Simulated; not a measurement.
# Charge state +1 of Bi_Sn in SnO2 (P4_2/mnm)

Wanted: the geometry of Bi_Sn at charge +1 in SnO2 (P4_2/mnm), and the states that it brings. We take a cell of 72 host atoms with 1 Sn taken out and 1 Bi put in.

Program: an electronic-structure code. Level of theory: plane-wave PAW DFT, r2SCAN; relaxation and single points of a defect supercell at fixed charge in a uniform background. Results are calculated unless marked as measured.

**1. The starting structure**

The cell holds 72 atoms: 23 Sn, 48 O and 1 Bi. Cell: a = 9.516 Å, b = 9.516 Å, c = 9.602 Å, α = 90.0°, β = 90.0°, γ = 90.0°. It derives from SnO2 (space group P4_2/mnm). Nearest the centre at fractional (0.500, 0.500, 0.667): Bi68 at 0.00 Å, O71 at 2.06 Å, O18 at 2.06 Å, O28 at 2.07 Å, O45 at 2.07 Å, O34 at 2.07 Å, O51 at 2.07 Å, Sn62 at 3.20 Å. The cell carries charge +1.

As a file:

```xyz
72
Lattice="9.5155 0.0000 0.0000 0.0000 9.5155 0.0000 0.0000 0.0000 9.6020" Properties=species:S:1:pos:R:3 pbc="T T T"
Sn    2.3789    2.3789    1.6003
Sn    0.0000    0.0000    0.0000
O     0.9233    3.8345    1.6003
O     3.8345    0.9233    1.6003
O     1.4556    1.4556    0.0000
O     3.3022    3.3022    0.0000
Sn    2.3789    2.3789    4.8010
Sn    0.0000    0.0000    3.2007
O     0.9233    3.8345    4.8010
O     3.8345    0.9233    4.8010
O     1.4556    1.4556    3.2007
O     3.3022    3.3022    3.2007
Sn    2.3789    2.3789    8.0017
Sn    0.0000    0.0000    6.4014
O     0.9233    3.8345    8.0017
O     3.8345    0.9233    8.0017
O     1.4556    1.4556    6.4014
O     3.3022    3.3022    6.4014
Sn    2.3789    7.1366    1.6003
Sn    0.0000    4.7578    0.0000
O     0.9233    8.5922    1.6003
O     3.8345    5.6810    1.6003
O     1.4556    6.2134    0.0000
O     3.3022    8.0599    0.0000
Sn    2.3789    7.1366    4.8010
Sn    0.0000    4.7578    3.2007
O     0.9233    8.5922    4.8010
O     3.8345    5.6810    4.8010
O     1.4556    6.2134    3.2007
O     3.3022    8.0599    3.2007
Sn    2.3789    7.1366    8.0017
Sn    0.0000    4.7578    6.4014
O     0.9233    8.5922    8.0017
O     3.8345    5.6810    8.0017
O     1.4556    6.2134    6.4014
O     3.3022    8.0599    6.4014
Sn    7.1366    2.3789    1.6003
Sn    4.7578    0.0000    0.0000
O     5.6810    3.8345    1.6003
O     8.5922    0.9233    1.6003
O     6.2134    1.4556    0.0000
O     8.0599    3.3022    0.0000
Sn    7.1366    2.3789    4.8010
Sn    4.7578    0.0000    3.2007
O     5.6810    3.8345    4.8010
O     8.5922    0.9233    4.8010
O     6.2134    1.4556    3.2007
O     8.0599    3.3022    3.2007
Sn    7.1366    2.3789    8.0017
Sn    4.7578    0.0000    6.4014
O     5.6810    3.8345    8.0017
O     8.5922    0.9233    8.0017
O     6.2134    1.4556    6.4014
O     8.0599    3.3022    6.4014
Sn    7.1366    7.1366    1.6003
Sn    4.7578    4.7578    0.0000
O     5.6810    8.5922    1.6003
O     8.5922    5.6810    1.6003
O     6.2134    6.2134    0.0000
O     8.0599    8.0599    0.0000
Sn    7.1366    7.1366    4.8010
Sn    4.7578    4.7578    3.2007
O     5.6810    8.5922    4.8010
O     8.5922    5.6810    4.8010
O     6.2134    6.2134    3.2007
O     8.0599    8.0599    3.2007
Sn    7.1366    7.1366    8.0017
Bi    4.7578    4.7578    6.4014
O     5.6810    8.5922    8.0017
O     8.5922    5.6810    8.0017
O     6.2134    6.2134    6.4014
O     8.0599    8.0599    6.4014
```

Known beforehand: the electronic dielectric constant, (4.60, 4.60, 4.91), and the static one, (13.48, 13.48, 10.42), from a response run on this crystal (DFPT, PBEsol) at that run's own cell.

The cell's shortest repeat is 9.5 Å.

**2. Geometry, r2SCAN**

Random displacements of about 0.05 Å break the site symmetry at the start, so that the relaxation can reach a distorted minimum if there is one. Forces are taken at one point at (¼, ¼, ¼). The cell holds 1 electron fewer than the neutral one, with a uniform background that keeps it neutral on the whole.

qp1.relax/input.yaml reads:

```yaml
crystal:
  lattice:
    - [4.75775154, 0.0, 0.0]
    - [0.0, 4.75775154, 0.0]
    - [0.0, 0.0, 3.20068146]
  atoms:
    - { symbol: Sn, position: [0.5, 0.5, 0.5] }
    - { symbol: Sn, position: [0.0, 0.0, 0.0] }
    - { symbol: O, position: [0.19405723, 0.80594277, 0.5] }
    - { symbol: O, position: [0.80594277, 0.19405723, 0.5] }
    - { symbol: O, position: [0.30594277, 0.30594277, 0.0] }
    - { symbol: O, position: [0.69405723, 0.69405723, 0.0] }
  supercell: [2, 2, 3]
  defects: [{ substitution: { at: 67, symbol: Bi } }]
total_charge: 1
basis:
  ecutwfc: 500
  xc_grid: 2
hamiltonian:
  xc: r2scan
  pseudopotentials: { kind: paw, paw: { folder: soft_1 } }
kpoints:
  mp_grid: { grid: [1, 1, 1], shift: [0.25, 0.25, 0.25] }
scf:
  occupations: { method: fixed }
  max_iter: 80
output:
  forces: true
  charged_corrections: { epsilon: [4.6, 4.6, 4.91], static_epsilon: [13.48, 13.48, 10.42] }
relax:
  f_tol: 0.02
  max_steps: 80
  random_displacement: { amplitude: 0.05, seed: 4191 }
checkpoint:
  write: "../qp1.relax.run"
  compress: false
  write_wavefunctions: true
  write_every: 100000
```

Command:

```
$ dft run input.yaml --threads 4 --pin off --max-ram 15073MiB --backend cpu --events-out ev --progress --plain --runs-dir out
```

Numbers of over 12 decimals in the logs are rounded to 6 here.

The log of the run:

```text
[... repeated set-up lines and file paths are left out, and long positions are rounded to six places ...]
Engine: dft, aarch64-unknown-linux-gnu
Pseudopotentials: kind: paw
Pseudopotential: Sn, paw, valence charge 14, recommended cutoff 500 eV (meta_gga), soft_1/Sn.paw
Pseudopotential: O, paw, valence charge 6, recommended cutoff 500 eV (meta_gga), soft_1/O.paw
Pseudopotential: Bi, paw, valence charge 15, recommended cutoff 500 eV (meta_gga), soft_1/Bi.paw
Functional definition: r2SCAN
  parameter k0 = 0.174
  parameter k1 = 0.065
  parameter a1 = 4.9479
  exchange = r2scan_x(k0 = k0, k1 = k1, a1 = a1)
  correlation = r2scan_c
Crystal: 72 atoms, lattice volume = 869.415 Å³
Basis set: ecut = 500 eV, 22119 PW (Γ), exchange–correlation on 144×144×144 points (8 copies of the dense FFT grid, shifted against one another)
Bands: 384, of which v1, the nominal top of the filled ones, is band 312 counted from 1 (311 counted from 0)
Symmetry: 1 space group operations
k-points: 1
Non-local potential: Sn, projectors of the file, l = 0: 2, l = 1: 2, l = 2: 2, l = 3: 1
Non-local potential: O, projectors of the file, l = 0: 2, l = 1: 2, l = 2: 1
Non-local potential: Bi, projectors of the file, l = 0: 2, l = 1: 2, l = 2: 2, l = 3: 1
PAW form: soft (Blöchl's): semilocal exchange-correlation on the pseudo side does not see the compensation charge
PAW frozen core: Sn, regenerated for the run's functional (the file was generated under x = pbe(κ = 0.804, μ = 0.219515), c = pbe(β = 0.066725))
PAW frozen core: O, regenerated for the run's functional (the file was generated under x = pbe(κ = 0.804, μ = 0.219515), c = pbe(β = 0.066725))
PAW frozen core: Bi, regenerated for the run's functional (the file was generated under x = pbe(κ = 0.804, μ = 0.219515), c = pbe(β = 0.066725))
PAW one-centre angular grid: Sn, 590 points (default); XC on 160 Gauss nodes
PAW one-centre angular grid: O, 302 points (default); XC on 160 Gauss nodes
PAW one-centre angular grid: Bi, 590 points (default); XC on 160 Gauss nodes
Initial density: superposition of atomic densities (chi_scale 0.1, normalization cell, long waves kept (reshape's long-wave potential 0.06 eV rms))
Initial wavefunctions: pseudopotential atomic-orbital guess
Functional: x = r2scan, c = r2scan; τ floored in thin density (d = 2e-4 eV/Å³)
SCF iter   1: F=—  HF=-178615.617951 eV  |F-HF|=—  |Δ(HF+E_count)|=         —  Δρ=8.58e-2  dr2=5.21e1  dr2_τ=6.25e0  ethr=3.10e-3  ⟨swp⟩=4.0  Hψ=1220  notcnv=0  defer=70
preconditioner: auto → Resta (q_TF=auto, 2.582 Å⁻¹)  ε∞=3.2  [insulator: Δε(μ)=2.805 eV  Ē_g=21.129 eV  n_scr=250 (ndim 8)  ℏωp=31.5 eV  f_vac=0.000  ε∞_Penn≈3.2]
SCF iter   2: F=—  HF=-178609.435140 eV  |F-HF|=—  |Δ(HF+E_count)|=    6.18e0  Δρ=4.15e-2  dr2=8.22e0  dr2_τ=8.36e-1  ethr=3.10e-3  ⟨swp⟩=2.0  Hψ=611  notcnv=0  defer=68
SCF iter   3: F=—  HF=-178610.863281 eV  |F-HF|=—  |Δ(HF+E_count)|=    1.43e0  Δρ=1.38e-2  dr2=1.32e0  dr2_τ=9.91e-2  ethr=1.32e-3  ⟨swp⟩=3.0  Hψ=625  notcnv=0  defer=70
SCF iter   4: F=—  HF=-178610.959204 eV  |F-HF|=—  |Δ(HF+E_count)|=   9.59e-2  Δρ=2.85e-3  dr2=3.91e-2  dr2_τ=5.99e-3  ethr=2.12e-4  ⟨swp⟩=2.0  Hψ=503  notcnv=0  defer=70
SCF iter   5: F=—  HF=-178610.975138 eV  |F-HF|=—  |Δ(HF+E_count)|=   1.59e-2  Δρ=9.80e-4  dr2=5.49e-3  dr2_τ=7.60e-4  ethr=6.26e-6  ⟨swp⟩=2.0  Hψ=508  notcnv=0  defer=70
SCF iter   6: F=—  HF=-178610.976799 eV  |F-HF|=—  |Δ(HF+E_count)|=   1.66e-3  Δρ=4.11e-4  dr2=1.03e-3  dr2_τ=1.26e-4  ethr=8.81e-7  ⟨swp⟩=2.0  Hψ=576  notcnv=0  defer=70
SCF iter   7: F=—  HF=-178610.976909 eV  |F-HF|=—  |Δ(HF+E_count)|=   1.10e-4  Δρ=1.10e-4  dr2=8.01e-5  dr2_τ=7.61e-6  ethr=1.66e-7  ⟨swp⟩=2.0  Hψ=492  notcnv=0  defer=70
SCF iter   8: F=-178610.976908 eV  HF=-178610.976911 eV  |F-HF|=3.29e-6  |Δ(HF+E_count)|=   2.52e-6  Δρ=3.58e-5  dr2=8.63e-6  dr2_τ=1.21e-6  ethr=1.60e-9  ⟨swp⟩=5.0  Hψ=1262  notcnv=0
SCF 1 converged in 8 iterations: F = -178610.976908 eV  dr2 = 8.63e-6
  greatest PAW one-centre occupation: 0.995 electrons in one spin orbital (limit 2), on the Sn atom at site 1 (counted from 0), in its partial waves of l = 2
relax step   1: F+E_penalty+E_count = -178610.97690794 eV  Δ(F+E_penalty+E_count) = +0.000e0 eV  max|allowed force component| = 2.836e0 eV/Å  Δτ_max = 0.0000 Å  (8 SCF iters, dr2 threshold 1.00e-5 eV, accepted)
[... the SCF cycles and remarks between the steps are left out from here to the last step ...]
relax step   2: F+E_penalty+E_count = -178612.50276856 eV  Δ(F+E_penalty+E_count) = -1.526e0 eV  max|allowed force component| = 9.715e-1 eV/Å  Δτ_max = 0.1028 Å  (7 SCF iters, dr2 threshold 1.00e-4 eV, accepted)
relax step   3: F+E_penalty+E_count = -178612.80071845 eV  Δ(F+E_penalty+E_count) = -2.979e-1 eV  max|allowed force component| = 3.998e-2 eV/Å  Δτ_max = 0.0522 Å  (6 SCF iters, dr2 threshold 5.90e-5 eV, accepted)
relax step   4: F+E_penalty+E_count = -178612.80073194 eV  Δ(F+E_penalty+E_count) = -1.350e-5 eV  max|allowed force component| = 3.949e-2 eV/Å  Δτ_max = 0.0000 Å  (5 SCF iters, accepted)
SCF iter   1: F=—  HF=-178612.799716 eV  |F-HF|=—  |Δ(HF+E_count)|=         —  Δρ=5.66e-4  dr2=1.28e-3  dr2_τ=1.60e-2  ethr=3.81e-6  ⟨swp⟩=5.0  Hψ=739  notcnv=0  defer=70
SCF iter   2: F=—  HF=-178612.800846 eV  |F-HF|=—  |Δ(HF+E_count)|=   1.13e-3  Δρ=2.82e-4  dr2=3.35e-4  dr2_τ=2.29e-5  ethr=2.04e-7  ⟨swp⟩=2.0  Hψ=725  notcnv=0  defer=70
SCF iter   3: F=—  HF=-178612.800855 eV  |F-HF|=—  |Δ(HF+E_count)|=   8.80e-6  Δρ=8.85e-5  dr2=4.84e-5  dr2_τ=7.65e-6  ethr=5.36e-8  ⟨swp⟩=2.0  Hψ=623  notcnv=0  defer=67
SCF iter   4: F=—  HF=-178612.801978 eV  |F-HF|=—  |Δ(HF+E_count)|=   1.12e-3  Δρ=4.12e-5  dr2=1.08e-5  dr2_τ=1.49e-6  ethr=7.75e-9  ⟨swp⟩=2.0  Hψ=510  notcnv=0  defer=66
SCF iter   5: F=—  HF=-178612.801979 eV  |F-HF|=—  |Δ(HF+E_count)|=   4.82e-7  Δρ=1.13e-5  dr2=1.00e-6  dr2_τ=1.10e-7  ethr=1.73e-9  ⟨swp⟩=2.0  Hψ=510  notcnv=0  defer=66
SCF iter   6: F=—  HF=-178612.801979 eV  |F-HF|=—  |Δ(HF+E_count)|=   2.38e-7  Δρ=6.35e-6  dr2=2.89e-7  dr2_τ=3.74e-8  ethr=1.61e-10  ⟨swp⟩=2.0  Hψ=510  notcnv=0  defer=66
SCF iter   7: F=-178612.801979 eV  HF=-178612.801979 eV  |F-HF|=1.39e-8  |Δ(HF+E_count)|=   1.16e-8  Δρ=1.89e-6  dr2=2.01e-8  dr2_τ=2.08e-9  ethr=1.60e-11  ⟨swp⟩=4.0  Hψ=1154  notcnv=0
SCF 5 converged in 7 iterations: F = -178612.801979 eV  dr2 = 2.01e-8
relax step   5: F+E_penalty+E_count = -178612.80197890 eV  Δ(F+E_penalty+E_count) = -1.247e-3 eV  max|allowed force component| = 1.109e-2 eV/Å  Δτ_max = 0.0069 Å  (7 SCF iters, accepted)
NSCF: frozen V_eff on 1 k-points
the band table was solved once a step of the walk had ended and its energy, with any forces and stress, was formed, with the checks that follow a solve (1679 applications of the Hamiltonian). They found nothing against the state; [...]
iter 1 solved again at ethr=3.23e-12 eV; its pass at ethr=3.10e-3 eV (dr2=2.01e-8 eV) is discarded
SCF iter   1: F=—  HF=-178612.801979 eV  |F-HF|=—  |Δ(HF+E_count)|=         —  Δρ=1.89e-6  dr2=2.01e-8  dr2_τ=2.07e-9  ethr=3.23e-12  ⟨swp⟩=3.0  Hψ=1363  notcnv=0
SCF iter   2: F=-178612.801979 eV  HF=-178612.801979 eV  |F-HF|=5.21e-9  |Δ(HF+E_count)|=   1.18e-8  Δρ=1.10e-6  dr2=7.50e-9  dr2_τ=4.85e-10  ethr=3.22e-12  ⟨swp⟩=3.0  Hψ=800  notcnv=0
SCF 6 converged in 2 iterations: F = -178612.801979 eV  dr2 = 7.50e-9
NSCF: frozen V_eff on 1 k-points
the band table was solved once a step of the walk had ended and its energy, with any forces and stress, was formed, with the checks that follow a solve (1234 applications of the Hamiltonian). They found nothing against the state; [...]
SCF converged after 2 iterations
Free energy (F): -178612.801979 eV
Harris-Foulkes:  -178612.801979 eV  (|F-HF|=5.21e-9)
Internal energy: -178612.801979 eV  (E = F + TS)
E sigma→0 (E₀):  -178612.801979 eV
Fermi energy:    8.853795 eV
--- Per-component energies (eV) ---
  E_band       = -1907.438717
  E_kinetic    = 12327.122717
  E_local      = -38378.619837  (includes V_loc(G=0)·N_el)
  E_nonlocal   = 6242.275976
  E_hartree    = 17367.725628
  E_xc         = -6166.442607
  E_vxc        = -6947.439031  (∫ρ·V_xc dr)
  E_paw        = -119818.253644  (= ΣΔE_a)
  E_vpaw       = -10322.002421  (= ΣTr[D̂ρ^β])
  E_aug_tail   = 0.014854  (compensation charges beyond the density's cutoff)
  E_vtau       = 435.757785  (kinetic-family band-sum trace: ∫τ·v_τ [+ j·A + Jᵃ·Aᵃ] dr)
  E_ewald      = -50202.879643
  E_core_change = 16.254575  (= ΣΔE_core)
  E_smearing   = -0.000000  (= −TS)
  E_closure    = 0.000000  (closes the sum)
  E_deformation_potential = 17.741396  (in the stress; not in F)
  Σ components = -178612.801979   (vs F -178612.801979, Δ=0.00e0)
--- Forces (eV/Å), atoms counted from 1 ---
  atom   1  Sn     0.00163117    -0.00752063    -0.00016313
  atom   2  Sn     0.00004062    -0.00324858    -0.00407111
  [... 15 atoms left out ...]
  atom  18  O     -0.00108739     0.00321498    -0.00022648
  [... 9 atoms left out ...]
  atom  28  O     -0.00182667    -0.00153291    -0.00093806
  [... 5 atoms left out ...]
  atom  34  O     -0.00385498     0.00396334     0.00616787
  [... 10 atoms left out ...]
  atom  45  O      0.00450177    -0.00322543    -0.00216259
  [... 5 atoms left out ...]
  atom  51  O      0.00326012    -0.00023462     0.00484743
  [... 1 atom left out ...]
  atom  53  O     -0.00005914     0.00337540     0.00019944
  [... 2 atoms left out ...]
  atom  56  Sn    -0.00423050     0.00221559    -0.00060664
  [... 5 atoms left out ...]
  atom  62  Sn     0.00001594    -0.00267446    -0.00218258
  [... 5 atoms left out ...]
  atom  68  Bi     0.00012537     0.00058379     0.00108365
  [... 2 atoms left out ...]
  atom  71  O     -0.00022591    -0.00319647     0.00126411
  [... 1 atom left out ...]
  max |Σ_I F_I| component: 8.10e-4 eV/Å
--- Charged-cell corrections in eV (Makov–Payne, q = +1.000 e, ε = [13.480, 13.480, 10.420]) ---
  F (periodic)     = -178612.801979  (uncorrected; the corrections below are reported, never added to it)
  E_corr1          = +0.171879  (monopole, q²α_M/2ε̄L, of the cell on which ε is isotropic)
  F Makov-Payne    = -178612.630099  (F + E_corr1; no measured alignment; for a localised charge, not one spread in a band: unchecked)
  no potential alignment in this run, which stands beside a crystal: run the host's input off dft write-host-input, and read the two finished runs by dft place-levels (neither reads a slab, a wire or a sheet, whose cell leaves a vacuum)
--- Band table (eV) ---
  k-point 0: bands = ["-14.4609", "-14.4287", "-13.8823", "-13.7686", [... 376 left out ...] "20.8396", "21.0303", "21.0358", "21.0630"]
--- Relaxed structure (5 steps of the walk, 5 accepted, 0 SCFs on fresh bases) ---
  F+E_penalty+E_count = -178612.80197890 eV   max|allowed force component| = 1.109e-2 eV/Å
  atoms:
    - { symbol: Sn, position: [0.250446, 0.250780, 0.166736] }
    - { symbol: Sn, position: [-0.000244, 0.000121, 0.001148] }
    [... 15 atoms left out ...]
    - { symbol: O, position: [0.345103, 0.345342, 0.666746] }
    [... 9 atoms left out ...]
    - { symbol: O, position: [0.401653, 0.598048, 0.497339] }
    [... 5 atoms left out ...]
    - { symbol: O, position: [0.401884, 0.598193, 0.836125] }
    [... 10 atoms left out ...]
    - { symbol: O, position: [0.597655, 0.401966, 0.497334] }
    [... 5 atoms left out ...]
    - { symbol: O, position: [0.597885, 0.402164, 0.836135] }
    [... 1 atom left out ...]
    - { symbol: O, position: [0.651833, 0.154717, 0.666791] }
    [... 2 atoms left out ...]
    - { symbol: Sn, position: [0.499822, 0.500089, 0.003223] }
    [... 5 atoms left out ...]
    - { symbol: Sn, position: [0.499743, 0.500119, 0.330286] }
    [... 5 atoms left out ...]
    - { symbol: Bi, position: [0.499780, 0.500098, 0.666730] }
    [... 2 atoms left out ...]
    - { symbol: O, position: [0.654475, 0.654836, 0.666754] }
    [... 1 atom left out ...]
```

It took 2.9 min on 4 threads of Arm Neoverse V1, shared host; peak memory 2.8 GiB.

The steps of the relaxation:

```
step  energy less that of the first step (eV)  largest force component (eV/Å)
   1                                   0.0000                          2.8364
   2                                  -1.5259                          0.9715
   3                                  -1.8238                          0.0400
   4                                  -1.8238                          0.0395
   5                                  -1.8251                          0.0111
```

The atoms that moved most (Å, from the sites as typed, ahead of the random displacement, the mean shift of all atoms taken out):

```
atom      dx      dy      dz  length
Sn61   0.024   0.024  -0.020   0.039
Sn13  -0.024  -0.024   0.020   0.039
Sn67   0.024   0.023   0.020   0.039
 Sn7  -0.024  -0.024  -0.020   0.039
Sn43   0.027  -0.027  -0.002   0.038
Sn25  -0.027   0.027  -0.003   0.038
Sn31  -0.027   0.027   0.002   0.038
Sn49   0.027  -0.026   0.003   0.038
```

The largest force component ends at 0.0111 eV/Å, within the tolerance of 0.02 eV/Å. The energy fell by 1.83 eV, counted from the randomly displaced start.

Neighbours of Bi68 at the end:

```
atom  distance (Å)
 O18         2.082
 O71         2.082
 O34         2.094
 O45         2.094
 O51         2.094
 O28         2.094
Sn62         3.231
Sn56         3.231
```

(Continued in part 2 of 2.)

[Logs are printed without paths, hosts, clocks, repeated set-up lines and the standing remarks that a program may print on its own settings, such as how far it seeks lower states.]

[Hosts, paths, dates, database ids (printed as entryN), source tags and the programs' standing remarks are cut or masked in the printed files.]

[A defect's name tells the site on which it was built; relaxed atoms can leave that site.]

[For some hosts the program warned that the k-mesh of the response run may be too coarse for force constants and the static dielectric constant; such warnings are not shown here.]
